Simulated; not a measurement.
## Optical spectrum of Li2H2Pt (model structure), level by level

How far do the settings move the optical read-outs of Li2H2Pt (model structure)? The cell was made here by substitution or stacking, whether or not such a phase is known.

Method: DFT, PBE, plane-wave PAW, default files, scalar-relativistic, independent-particle optical response without local fields.

Most raw output is cut from this account.

### Step 1. Starting point

The cell holds 5 atoms: 1 Pt, 2 Li and 2 H. Cell: a = 3.061 Å, b = 4.328 Å, c = 30.449 Å, α = 90.0°, β = 90.0°, γ = 45.0°. All Pd replaced by Pt in a single layer of Li2H2Pd. Vacuum lies along c. The height across the vacuum is the one that the program set for its solve, not the one typed.

### Step 2. Relaxation

Spectra hang on bond lengths, so the cell is first brought to its minimum.

This step: DFT, PBE, plane-wave PAW, default files, scalar-relativistic, relaxation.

Input file input.yaml:

```yaml
crystal:
  lattice:
    - [3.06066886, 0.0, 0.0]
    - [3.06066886, 3.06066886, 0.0]
    - [0.0, 0.0, 19.34437535]
  atoms:
    - { symbol: Pt, position: [0.0, 0.0, 0.5] }
    - { symbol: Li, position: [0.0, 0.5, 0.42362588] }
    - { symbol: Li, position: [0.0, 0.5, 0.57637412] }
    - { symbol: H, position: [0.0, 0.0, 0.41406762] }
    - { symbol: H, position: [0.0, 0.0, 0.58593238] }
  periodic: [true, true, false]
kpoints:
  mp_grid: { grid: [12, 12, 1] }
scf:
  occupations: { method: fermi_dirac, width: 0.05 }
hamiltonian:
  xc: pbe
  pseudopotentials: { kind: paw }
output:
  forces: true
  stress: true
relax:
  f_tol: 0.02
  max_steps: 50
  cell: {}
```

On the command line:

```console
$ dft run input.yaml --threads 4 --pin off --max-ram 8192MiB --backend cpu --events-out ev --progress --plain --runs-dir out
```

Run time: 14 s. Hardware: 4 threads of Intel Xeon Platinum 8488C (Sapphire Rapids), shared host; peak memory 0.72 GiB.

With the open boundary the program solves in a cell lengthened to 30.4 Å along the normal; volumes below are of that cell.

The steps of the relaxation:

| step | energy less that of the first step (eV) | largest force component (eV/Å) | volume (Å³) |
| --- | --- | --- | --- |
| 1 | 0.0000 | 0.2413 | 285.24 |
| 2 | -0.0170 | 0.0894 | 287.86 |
| 3 | -0.0242 | 0.0484 | 292.34 |
| 4 | -0.0227 | 0.1070 | 304.04 |
| 5 | -0.0282 | 0.0038 | 298.16 |
| 6 | -0.0283 | 0.0010 | 299.13 |
| 7* | -0.0299 | 0.0010 | 299.13 |

Relaxation steps marked * repeat the geometry before them on a plane-wave basis chosen anew for their cell, so energy and pressure can jump there. Relaxation step 4 was tried and not accepted.

Forces are held to the 16 operations that the run works with; a distortion that breaks them can't arise in this run.

| cell as run | before | after | change |
| --- | --- | --- | --- |
| a (Å) | 3.061 | 3.134 | +2.4 % |
| b (Å) | 4.328 | 4.433 | +2.4 % |

The atoms that moved most (Å, along periodic axes as changes of fractional coordinates times the final cell, across vacuum about the mean position):

| atom | dx | dy | dz | length |
| --- | --- | --- | --- | --- |
| Li2 | 0.000 | 0.000 | 0.117 | 0.117 |
| Li3 | 0.000 | 0.000 | -0.117 | 0.117 |
| H5 | 0.000 | 0.000 | 0.012 | 0.012 |
| H4 | 0.000 | 0.000 | -0.012 | 0.012 |

The relaxation ends with a largest force component of 9.6e-4 eV/Å.

### Step 3. Spectrum

The spectrum is a sum over vertical transitions between filled and empty bands at the fixed density, so many empty bands are needed.

This step: DFT, PBE, plane-wave PAW, default files, scalar-relativistic, independent-particle optical response without local fields.

Input file input.yaml:

```yaml
crystal:
  lattice:
    - [3.1343043553, 0.0, 0.0]
    - [3.1343043553, 3.1343043553, 0.0]
    - [0.0, 0.0, 18.35]
  atoms:
    - { symbol: Pt, position: [0.0, 0.0, 0.5] }
    - { symbol: Li, position: [0.0, 0.5, 0.4258411826] }
    - { symbol: Li, position: [0.0, 0.5, 0.5741588174] }
    - { symbol: H, position: [0.0, 0.0, 0.4087687843] }
    - { symbol: H, position: [0.0, 0.0, 0.5912312157] }
kpoints:
  mp_grid: { grid: [16, 16, 1] }
scf:
  occupations: { method: fermi_dirac, width: 0.05 }
hamiltonian:
  xc: pbe
  pseudopotentials: { kind: paw }
output:
  optics:
    e_range: [0, 20]
    de: 0.05
    sigma: 0.05
    drude_damping: 0.03
    nscf_kmesh: { grid: [22, 22, 1] }
    bands: { spectra_wanted_up_to: 20 }
```

Elapsed: 40 s, on 4 threads; peak memory 1.9 GiB.

Numbers from this step:

| Item | Value |
| --- | --- |
| strongest absorbance peak | 10.86 eV |
| peak absorbance | 23.41 % |
| bands summed | 85 |
| spectra valid up to | 28.75 eV |
| program's estimate of the k-sum error in Im epsilon | 0.7 % |
| electrons in the f-sum | 16.92 |

The absorbance of the free sheet, E ∥ x or y has structure finer than the step of the table below, so its rows give means over 0.5 eV, whole bins alone (the curve runs from 0.3 to 20 eV). Peaks (eV: height): 0.45: 14.1, 7.60: 10.9, 8.60: 8.43, 10.85: 23.4, 16.50: 7.29.

Table of absorbance of the free sheet, E ∥ x or y by photon energy; means over each step:

| photon energy (eV) | absorbance of the free sheet, E ∥ x or y (%) |
| --- | --- |
| 1.0 | 4.71 |
| 1.5 | 2.09 |
| 2.0 | 0.835 |
| 2.5 | 0.557 |
| 3.0 | 0.754 |
| 3.5 | 1.03 |
| 4.0 | 2.26 |
| 4.5 | 1.66 |
| 5.0 | 1.70 |
| 5.5 | 1.92 |
| 6.0 | 2.31 |
| 6.5 | 2.05 |
| 7.0 | 3.17 |
| 7.5 | 7.42 |
| 8.0 | 6.19 |
| 8.5 | 7.34 |
| 9.0 | 5.23 |
| 9.5 | 5.90 |
| 10.0 | 7.10 |
| 10.5 | 8.87 |
| 11.0 | 15.3 |
| 11.5 | 8.02 |
| 12.0 | 4.76 |
| 12.5 | 4.91 |
| 13.0 | 5.01 |
| 13.5 | 4.50 |
| 14.0 | 4.83 |
| 14.5 | 4.07 |
| 15.0 | 4.60 |
| 15.5 | 5.96 |
| 16.0 | 6.12 |
| 16.5 | 6.72 |
| 17.0 | 5.24 |
| 17.5 | 4.14 |
| 18.0 | 3.57 |
| 18.5 | 3.10 |
| 19.0 | 3.25 |
| 19.5 | 3.31 |

### Step 4. Functional LDA

Another local or semilocal functional on the same cell shows how much of the result is the choice of functional.

This step: DFT, LDA, plane-wave PAW, default files, scalar-relativistic, independent-particle optical response without local fields.

Edit input.yaml of step 3 so:

```diff
@@ -16,3 +16,3 @@
 hamiltonian:
-  xc: pbe
+  xc: lda
   pseudopotentials: { kind: paw }
```

Elapsed: 36 s, on 4 threads; peak memory 1.8 GiB.

This step gave:

```
strongest absorbance peak                           : 10.90 eV
peak absorbance                                     : 20.99 %
spectra valid up to                                 : 29.09 eV
program's estimate of the k-sum error in Im epsilon : 0.76 %
electrons in the f-sum                              : 17.06
```

The absorbance of the free sheet has structure finer than the step of the table below, so its rows give means over 1 eV, whole bins alone (the curve runs from 0.3 to 20 eV). Peaks (eV: height): base run 0.5: 14.1, 7.6: 10.9, 8.6: 8.43, 10.8: 23.4, 16.5: 7.29; functional LDA 0.4: 14.7, 7.4: 11.5, 10.9: 21.0, 13.7: 6.39, 15.8: 7.33.

The runs together. The absorbance of the free sheet by photon energy; means over each step:

| photon energy (eV) | base run (%) | functional LDA (%) |
| --- | --- | --- |
| 1 | 5.02 | 4.67 |
| 2 | 0.934 | 0.844 |
| 3 | 0.751 | 0.777 |
| 4 | 1.86 | 1.88 |
| 5 | 1.63 | 1.74 |
| 6 | 2.17 | 2.39 |
| 7 | 3.55 | 5.12 |
| 8 | 7.16 | 6.82 |
| 9 | 5.93 | 5.40 |
| 10 | 7.13 | 7.34 |
| 11 | 12.5 | 12.1 |
| 12 | 5.12 | 5.07 |
| 13 | 4.91 | 4.97 |
| 14 | 4.65 | 4.59 |
| 15 | 4.67 | 4.72 |
| 16 | 6.36 | 6.54 |
| 17 | 5.35 | 5.03 |
| 18 | 3.53 | 3.47 |
| 19 | 3.20 | 3.15 |

The strongest peak stays at 10.9 eV, at about the same cost.

### Step 5. Summary of results

| Quantity | Value |
| --- | --- |
| strongest absorbance peak | 10.9 eV |
| peak absorbance | 23.4 % |

**Reading.** In the base run the highest peak of the absorbance, the carriers’ rise at the lowest energies apart, is 23.4 % of normally incident light, at 10.86 eV (E ∥ x, up to 20 eV). The carriers' damping of 0.03 eV is typed, not computed; it shapes the response at the lowest energies. Spin-orbit coupling is left out although heavy atoms are present. In the base run the cell is 18.4 Å high, and the in-plane polarisability is (ε − 1) times that height over 4π; a run in another cell uses its own height. The Fermi-Dirac width of 0.05 eV acts as an electron temperature of 580 K in the carriers' term.

[Logs are printed without paths, hosts, clocks, repeated set-up lines and the standing remarks that a program may print on its own settings, such as how far it seeks lower states.]

[Hosts, paths, dates, database ids (printed as entryN), source tags and the programs' standing remarks are cut or masked in the printed files.]
